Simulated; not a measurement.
## InSbSe3 (model structure): what the settings do to the optical spectrum

Settings are changed, step by step, from a base run on InSbSe3 (model structure). The structure is a model built here, which may or may not match a known phase.

Main program and level: unnamed code; DFT, PBE, plane-wave PAW, default files, scalar-relativistic, independent-particle optical response without local fields.

## 1. Set-up

The cell holds 5 atoms: 1 Sb, 1 In and 3 Se. Cell: a = 4.069 Å, b = 4.069 Å, c = 37.045 Å, α = 90.0°, β = 90.0°, γ = 60.0°. All Bi replaced by Sb in a single layer of InBiSe3. Vacuum lies along c. The height across the vacuum is the one that the program set for its solve, not the one typed.

## 2. Relaxation

Spectra hang on bond lengths, so the cell is first brought to its minimum.

This step: DFT, PBE, plane-wave PAW, default files, scalar-relativistic, relaxation.

Input file input.yaml:

```yaml
crystal:
  lattice:
    - [4.06922514, 0.0, 0.0]
    - [2.03461258, 3.52405235, 0.0]
    - [0.0, 0.0, 22.70622217]
  atoms:
    - { symbol: Sb, position: [0.33333333, 0.33333333, 0.4233143] }
    - { symbol: In, position: [0.66666667, 0.66666667, 0.58913336] }
    - { symbol: Se, position: [0.0, 0.0, 0.51010379] }
    - { symbol: Se, position: [0.66666667, 0.66666667, 0.35416657] }
    - { symbol: Se, position: [0.33333333, 0.33333333, 0.64583343] }
  periodic: [true, true, false]
kpoints:
  mp_grid: { grid: [8, 8, 1] }
scf:
  occupations: { method: fermi_dirac, width: 0.05 }
hamiltonian:
  xc: pbe
  pseudopotentials: { kind: paw }
output:
  forces: true
  stress: true
relax:
  f_tol: 0.02
  max_steps: 50
  cell: {}
```

The run is started by

```sh
$ dft run input.yaml --threads 4 --pin off --max-ram 8192MiB --backend cpu --events-out ev --progress --plain --runs-dir out
```

Numbers of over 12 decimals in the logs are rounded to 6 here.

Output:

```text
[...]
cell:  # Å, volume = 527.5324 Å³
    - [4.055017, -5.753343958795625e-9, 0]
    - [2.027509, 3.511748, 0]
    - [0, 0, 37.045305]
  atoms:
    - { symbol: Sb, position: [0.333333, 0.333333, 0.259895] }
    - { symbol: In, position: [0.666667, 0.666667, 0.360612] }
    - { symbol: Se, position: [0, -6.514916595583251e-19, 0.310984] }
    - { symbol: Se, position: [0.666667, 0.666667, 0.218285] }
    - { symbol: Se, position: [0.333333, 0.333333, 0.396376] }
[key lines of the parts left out:]
SCF converged after 8 iterations
Free energy (F): -28491.470434 eV
Fermi energy:    -5.232213 eV
P = ½ c Tr σ = -0.0312 N/m
```

Wall time 28 s (4 threads of Intel Xeon Platinum 8175M at 2.50GHz (Skylake/Cascade Lake), shared host); peak memory 1.1 GiB.

With the open boundary the program solves in a cell lengthened to 37.0 Å along the normal; volumes below are of that cell.

Step by step:

| step | energy less that of the first step (eV) | largest force component (eV/Å) | volume (Å³) |
| --- | --- | --- | --- |
| 1 | 0.0000 | 0.3748 | 531.24 |
| 2 | 0.0164 | 0.4592 | 526.41 |
| 3 | -0.0224 | 0.0299 | 528.27 |
| 4 | -0.0226 | 0.0107 | 527.53 |
| 5* | -0.0225 | 0.0106 | 527.53 |

Relaxation steps marked * repeat the geometry before them on a plane-wave basis chosen anew for their cell, so energy and pressure can jump there. Relaxation step 2 was tried and not accepted.

The run keeps the 6 symmetry operations that it works with, so distortions that break them were not tested.

| cell as run | before | after | change |
| --- | --- | --- | --- |
| a (Å) | 4.069 | 4.055 | -0.3 % |
| b (Å) | 4.069 | 4.055 | -0.3 % |

The atoms that moved most (Å, along periodic axes as changes of fractional coordinates times the final cell, across vacuum about the mean position):

| atom | dx | dy | dz | length |
| --- | --- | --- | --- | --- |
| Se3 | 0.000 | 0.000 | -0.062 | 0.062 |
| Se4 | 0.000 | 0.000 | 0.045 | 0.045 |
| Se5 | 0.000 | 0.000 | 0.019 | 0.019 |
| In2 | 0.000 | 0.000 | -0.018 | 0.018 |
| Sb1 | 0.000 | 0.000 | 0.016 | 0.016 |

The relaxed structure:

```xyz
5
Lattice="4.0550 0.0000 0.0000 2.0275 3.5117 0.0000 0.0000 0.0000 37.0453" Properties=species:S:1:pos:R:3
Sb    2.0275    1.1706    9.6279
In    4.0550    2.3412   13.3590
Se    0.0000    0.0000   11.5205
Se    4.0550    2.3412    8.0864
Se    2.0275    1.1706   14.6839
```

The relaxation ends with a largest force component of 0.011 eV/Å.

## 3. Spectrum

The spectrum is a sum over vertical transitions between filled and empty bands at the fixed density, so many empty bands are needed.

This step: DFT, PBE, plane-wave PAW, default files, scalar-relativistic, independent-particle optical response without local fields.

Input file input.yaml:

```yaml
crystal:
  lattice:
    - [4.0550170625, -5.8e-09, 0.0]
    - [2.0275085363, 3.5117477861, 0.0]
    - [0.0, 0.0, 37.0453050456]
  atoms:
    - { symbol: Sb, position: [0.3333333333, 0.3333333333, 0.2598948098] }
    - { symbol: In, position: [0.6666666667, 0.6666666667, 0.3606115209] }
    - { symbol: Se, position: [0.0, 0.0, 0.3109838436] }
    - { symbol: Se, position: [0.6666666667, 0.6666666667, 0.2182845112] }
    - { symbol: Se, position: [0.3333333333, 0.3333333333, 0.3963757266] }
  periodic: [true, true, false]
kpoints:
  mp_grid: { grid: [8, 8, 1] }
scf:
  occupations: { method: fixed }
hamiltonian:
  xc: pbe
  pseudopotentials: { kind: paw }
output:
  optics:
    e_range: [0, 15]
    de: 0.05
    sigma: 0.05
    nscf_kmesh: { grid: [12, 12, 1] }
    bands: { spectra_wanted_up_to: 15 }
```

Output:

```text
[...]
Crystal: 5 atoms, lattice volume = 527.532 Å³
Basis set: ecut = 420 eV, 10299 PW (Γ)
Bands: 46, of which v1, the nominal top of the filled ones, is band 38 counted from 1 (37 counted from 0)
[...]
k-points: 10 of 64 (time reversal used)
[...]
SCF 1 converged in 12 iterations: F = -28491.470477 eV  dr2 = 7.98e-12
[...]
SCF converged after 12 iterations
Free energy (F): -28491.470477 eV
[...]
Fermi energy:    -5.658914 eV
[...]
(head of the table of spectra)
# eps_inf(xx yy zz) = 5.473381 5.473381 4.209936
# eps_inf_bands = all
# eps_inf_summed_bands(xx yy zz) = 5.450006 5.450006 4.186515
# eps_inf_completed(xx yy zz) = 5.473381 5.473381 4.209936
# k_sum = mesh_cells
# eps2_relative_error = 0.0008
# eps_inf_relative_error = 0.0038
# f_sum_n_eff(xx yy zz) = 32.035215 32.035215 31.984664 of n_electrons = 76.000000
# f_sum_n_eff_momentum_only(xx yy zz) = 26.939699 26.939699 26.890475
# n_bands = 132
# n_bands_set_by = photon_energy
# valid_up_to_ev = 22.086651
# evaluated_top_ev = 71.150000
# all_electron_strengths = true
# band_completion = completed
# lanczos_steps = 6
# wanted_up_to_ev = 15.000000
# change_inside_cells = 0.0004 (estimated)
```

The job ended after 2 min (4 threads; peak memory 2.2 GiB; 7.5 min of CPU time).

Read-outs, printed or worked out from the files:

```
static polarisability along x                         : 13.19 Å
onset (0.5 % absorbance, or the direct gap if higher) : 1.232 eV
strongest absorbance peak                             : 3.091 eV
peak absorbance                                       : 38.42 %
least direct gap on the mesh                          : 1.232 eV
bands summed                                          : 132
spectra valid up to                                   : 22.09 eV
program's estimate of the k-sum error in Im epsilon   : 0.08 %
electrons in the f-sum                                : 32.04
```

The absorbance of the free sheet, E ∥ x or y has structure finer than the step of the table below, so its rows give means over 0.5 eV, whole bins alone (the curve runs from 0 to 15 eV). Peaks (eV: height): 1.70: 20.5, 2.45: 21.4, 3.10: 38.3, 3.85: 25.4, 5.40: 17.9, 7.50: 20.7.

Absorbance of the free sheet, E ∥ x or y against photon energy; means over each step:

| photon energy (eV) | absorbance of the free sheet, E ∥ x or y (%) |
| --- | --- |
| 0.5 | 0 |
| 1.0 | 0.0863 |
| 1.5 | 11.7 |
| 2.0 | 14.2 |
| 2.5 | 16.4 |
| 3.0 | 26.6 |
| 3.5 | 22.2 |
| 4.0 | 17.9 |
| 4.5 | 15.0 |
| 5.0 | 9.96 |
| 5.5 | 12.7 |
| 6.0 | 10.0 |
| 6.5 | 10.2 |
| 7.0 | 13.0 |
| 7.5 | 16.6 |
| 8.0 | 14.2 |
| 8.5 | 11.3 |
| 9.0 | 9.36 |
| 9.5 | 8.51 |
| 10.0 | 7.95 |
| 10.5 | 6.88 |
| 11.0 | 6.70 |
| 11.5 | 6.33 |
| 12.0 | 5.57 |
| 12.5 | 5.07 |
| 13.0 | 4.60 |
| 13.5 | 4.19 |
| 14.0 | 3.93 |
| 14.5 | 3.34 |

## 4. Coarser mesh, 6×6×1

The spectrum is a sum over the zone, so the mesh is the first thing to converge.

input.yaml: that of step 3 with these lines changed.

```diff
@@ -24,3 +24,3 @@
     sigma: 0.05
-    nscf_kmesh: { grid: [12, 12, 1] }
+    nscf_kmesh: { grid: [6, 6, 1] }
     bands: { spectra_wanted_up_to: 15 }
```

Output:

```text
[...]
Crystal: 5 atoms, lattice volume = 527.532 Å³
Basis set: ecut = 420 eV, 10299 PW (Γ)
Bands: 46, of which v1, the nominal top of the filled ones, is band 38 counted from 1 (37 counted from 0)
[...]
k-points: 10 of 64 (time reversal used)
[...]
SCF 1 converged in 12 iterations: F = -28491.470477 eV  dr2 = 7.98e-12
[...]
SCF converged after 12 iterations
Free energy (F): -28491.470477 eV
[...]
Fermi energy:    -5.658914 eV
[...]
(head of the table of spectra)
# eps_inf(xx yy zz) = 5.472694 5.472694 4.209901
# eps_inf_bands = all
# eps_inf_summed_bands(xx yy zz) = 5.449297 5.449297 4.186429
# eps_inf_completed(xx yy zz) = 5.472694 5.472694 4.209901
# k_sum = mesh_cells
# eps2_relative_error = 0.0022
# eps_inf_relative_error = 0.0039
# f_sum_n_eff(xx yy zz) = 32.049512 32.049512 31.990694 of n_electrons = 76.000000
# f_sum_n_eff_momentum_only(xx yy zz) = 26.933773 26.933773 26.891665
# n_bands = 132
# n_bands_set_by = photon_energy
# valid_up_to_ev = 22.146045
# evaluated_top_ev = 71.450000
# all_electron_strengths = true
# band_completion = completed
# lanczos_steps = 6
# wanted_up_to_ev = 15.000000
# change_inside_cells = 0.0008 (estimated)
```

Elapsed: 54 s, on 4 threads; peak memory 1.9 GiB; 3.3 min of CPU time.

Numbers from this step:

| Quantity | Value |
| --- | --- |
| strongest absorbance peak | 3.090 eV |
| peak absorbance | 38.36 % |
| spectra valid up to | 22.15 eV |
| program's estimate of the k-sum error in Im epsilon | 0.22 % |
| electrons in the f-sum | 32.05 |

The absorbance of the free sheet has structure finer than the step of the table below, so its rows give means over 0.5 eV, whole bins alone (the curve runs from 0 to 15 eV). Peaks (eV: height): base run 1.70: 20.5, 2.45: 21.4, 3.10: 38.3, 3.85: 25.4, 5.40: 17.9, 7.50: 20.7; coarser mesh, 6×6×1 1.70: 20.5, 2.45: 21.4, 3.10: 38.3, 3.85: 25.4, 5.40: 17.9, 7.50: 20.7.

The runs together. Absorbance of the free sheet against photon energy; means over each step:

| photon energy (eV) | base run (%) | coarser mesh, 6×6×1 (%) |
| --- | --- | --- |
| 0.5 | 0 | 0 |
| 1.0 | 0.0863 | 0.0865 |
| 1.5 | 11.7 | 11.6 |
| 2.0 | 14.2 | 14.2 |
| 2.5 | 16.4 | 16.5 |
| 3.0 | 26.6 | 26.6 |
| 3.5 | 22.2 | 22.2 |
| 4.0 | 17.9 | 17.9 |
| 4.5 | 15.0 | 15.0 |
| 5.0 | 9.96 | 9.96 |
| 5.5 | 12.7 | 12.7 |
| 6.0 | 10.0 | 10.0 |
| 6.5 | 10.2 | 10.2 |
| 7.0 | 13.0 | 13.0 |
| 7.5 | 16.6 | 16.6 |
| 8.0 | 14.2 | 14.2 |
| 8.5 | 11.3 | 11.3 |
| 9.0 | 9.36 | 9.36 |
| 9.5 | 8.51 | 8.51 |
| 10.0 | 7.95 | 7.95 |
| 10.5 | 6.88 | 6.88 |
| 11.0 | 6.70 | 6.70 |
| 11.5 | 6.33 | 6.33 |
| 12.0 | 5.57 | 5.57 |
| 12.5 | 5.07 | 5.06 |
| 13.0 | 4.60 | 4.61 |
| 13.5 | 4.19 | 4.19 |
| 14.0 | 3.93 | 3.93 |
| 14.5 | 3.34 | 3.34 |

The static polarisability stays at 13.2 Å, the least direct gap stays at 1.23 eV, the onset stays at 1.23 eV and the strongest peak stays at 3.09 eV, in 45 % of the base run's time.

## 5. Results

```json
{"static polarisability along x": "13.2 Å", "onset (0.5 % absorbance, or the direct gap if higher)": "1.23 eV", "strongest absorbance peak": "3.09 eV", "peak absorbance": "38.4 %"}
```

In words: The static polarisability changes by under 1 % in “coarser mesh, 6×6×1”. In the base run the highest peak of the absorbance is 38.4 % of normally incident light, at 3.09 eV (E ∥ x, up to 15 eV). Excitons and phonon-assisted transitions are missing, and so are local fields; PBE gaps are as a rule too small, which pulls the onset down and the polarisability up. In the base run ε includes the program's bounded estimate of what the bands above those summed add. Spin-orbit coupling is left out although heavy atoms are present. In the base run the cell is 37.0 Å high, and the in-plane polarisability is (ε − 1) times that height over 4π; a run in another cell uses its own height.

[Logs are printed without paths, hosts, clocks, repeated set-up lines and the standing remarks that a program may print on its own settings, such as how far it seeks lower states.]

[Hosts, paths, dates, database ids (printed as entryN), source tags and the programs' standing remarks are cut or masked in the printed files.]
